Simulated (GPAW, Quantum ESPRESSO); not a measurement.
Consider MgNi3C (Pm-3m).

```
Ni Mg C
1.0
     3.80890    0.00000    0.00000
     0.00000    3.80890    0.00000
     0.00000    0.00000    3.80890
Ni Mg C
3 1 1
Direct
  0.50000 0.50000 0.00000
  0.50000 0.00000 0.50000
  0.00000 0.50000 0.50000
  0.00000 0.00000 0.00000
  0.50000 0.50000 0.50000
```

Absorber: atom 5, with 6 Ni at 1.90 Å (octahedral, site symmetry m-3m). Method: Quantum ESPRESSO XSpectra, LDA, excited-electron core hole (neutral cell), 10-atom cell with 5.4 Å between holes, 8×8×8 k points, dipole transitions, Lorentzian half width 0.3 eV up to 4 eV, rising linearly to 2.5 eV at 25 eV.

Question: Predict the near-edge structure at the C K edge.

Main maxima up to 24 eV above the zero (height): 0.4 eV (1.61), 2.5 eV (1.62), 3.9 eV (2.39), 6.8 eV (1.44) and 16.3 eV (1.12). A K edge sees empty p states; the first features are C p mixed into the empty d states of the Ni neighbours, and the broad ones above probably into the cations' higher empty bands. The total-energy difference is 286.59 eV. One term is added: -6.67 eV, since the hole is spin-paired here and a spin-polarised one costs that much less in the free atom (computed apart). The photon energy is then 279.92 eV. The functional leaves an error in such absolute values: in the free atom LDA prices this hole 2.9 eV below PBE (computed apart), and PBE is itself good to a few eV.

The C K spectrum (energy from the energy zero of the input (xe0, at the border of filled and empty states); intensity scaled to a mean of 1 over the first 20 eV; the points at xe0, where the cut of filled states can leave a spike, are interpolated):

| E (eV) | intensity |
| --- | --- |
| -2.0 | 0.06 |
| -1.4 | 0.10 |
| -0.8 | 0.18 |
| -0.2 | 0.60 |
| 0.4 | 1.60 |
| 1.0 | 0.80 |
| 1.6 | 0.72 |
| 2.2 | 1.29 |
| 2.8 | 1.58 |
| 3.4 | 2.06 |
| 4.0 | 2.33 |
| 4.6 | 1.57 |
| 5.2 | 1.22 |
| 5.8 | 1.13 |
| 6.4 | 1.31 |
| 7.0 | 1.42 |
| 7.6 | 1.24 |
| 8.2 | 0.96 |
| 8.8 | 0.65 |
| 9.4 | 0.49 |
| 10.0 | 0.43 |
| 10.6 | 0.42 |
| 11.2 | 0.42 |
| 11.8 | 0.45 |
| 12.4 | 0.50 |
| 13.0 | 0.57 |
| 13.6 | 0.66 |
| 14.2 | 0.77 |
| 14.8 | 0.89 |
| 15.4 | 1.02 |
| 16.0 | 1.10 |
| 16.6 | 1.11 |
| 17.2 | 1.04 |
| 17.8 | 0.93 |
| 18.4 | 0.83 |
| 19.0 | 0.78 |
| 19.6 | 0.75 |
| 20.2 | 0.74 |
| 20.8 | 0.73 |
| 21.4 | 0.71 |
| 22.0 | 0.68 |
| 22.6 | 0.65 |
| 23.2 | 0.62 |
| 23.8 | 0.60 |
| 24.4 | 0.58 |
| 25.0 | 0.57 |
| 25.6 | 0.56 |
| 26.2 | 0.54 |
| 26.8 | 0.52 |
| 27.4 | 0.49 |
| 28.0 | 0.47 |
| 28.6 | 0.45 |
| 29.2 | 0.42 |
| 29.8 | 0.41 |
| 30.4 | 0.39 |
| 31.0 | 0.39 |
| 31.6 | 0.39 |

The starting moments shrank to 0.00 μB or less, so this is hardly a magnetic state. The holes are only 5.4 Å apart, so the shape is probably not converged with cell size; no larger cell was run here. The structure is a published determination, not relaxed.

Measured cost of the runs behind these results (MgNi3C, cutoff 58 Ry), on shared hosts:

| program | run | level | atoms | k-mesh | core hole | hardware | wall time |
| --- | --- | --- | --- | --- | --- | --- | --- |
| Quantum ESPRESSO's pw.x | SCF | LDA, spin-polarised | 5 | 7×7×7 | – | 4 MPI ranks of Arm Neoverse V1 | 27 s |
| Quantum ESPRESSO's pw.x | SCF | LDA, spin-polarised | 10 | 7×7×7 | XCH | 4 MPI ranks of Arm Neoverse V1 | 2.1 min |
| Quantum ESPRESSO's xspectra.x | a stored spectrum broadened anew | LDA | 10 | 8×8×8 | XCH | 1 thread of Arm Neoverse V1 | 15 s |

Each time is that of one step. Some steps read the files of earlier runs, which need not all be listed here.

[Banner, clock and machine lines of the logs are left out without a mark of their own.]

[Logs are printed without paths, hosts, clocks, repeated set-up lines and the standing remarks that a program may print on its own settings, such as how far it seeks lower states.]

[Hosts, paths, dates, database ids (printed as entryN), source tags and the programs' standing remarks are cut or masked in the printed files.]

[Lists of maxima count a maximum above −3 eV only where it reaches 4 % of the highest in the window and stands out from its surroundings by 2 % of it (1.5 % where it reaches 55 %); shoulders and weaker maxima are passed over, and of the rest the first, up to two pre-edge ones and the few strongest are named.]

[This study's Quantum ESPRESSO runs used version 7.5.]
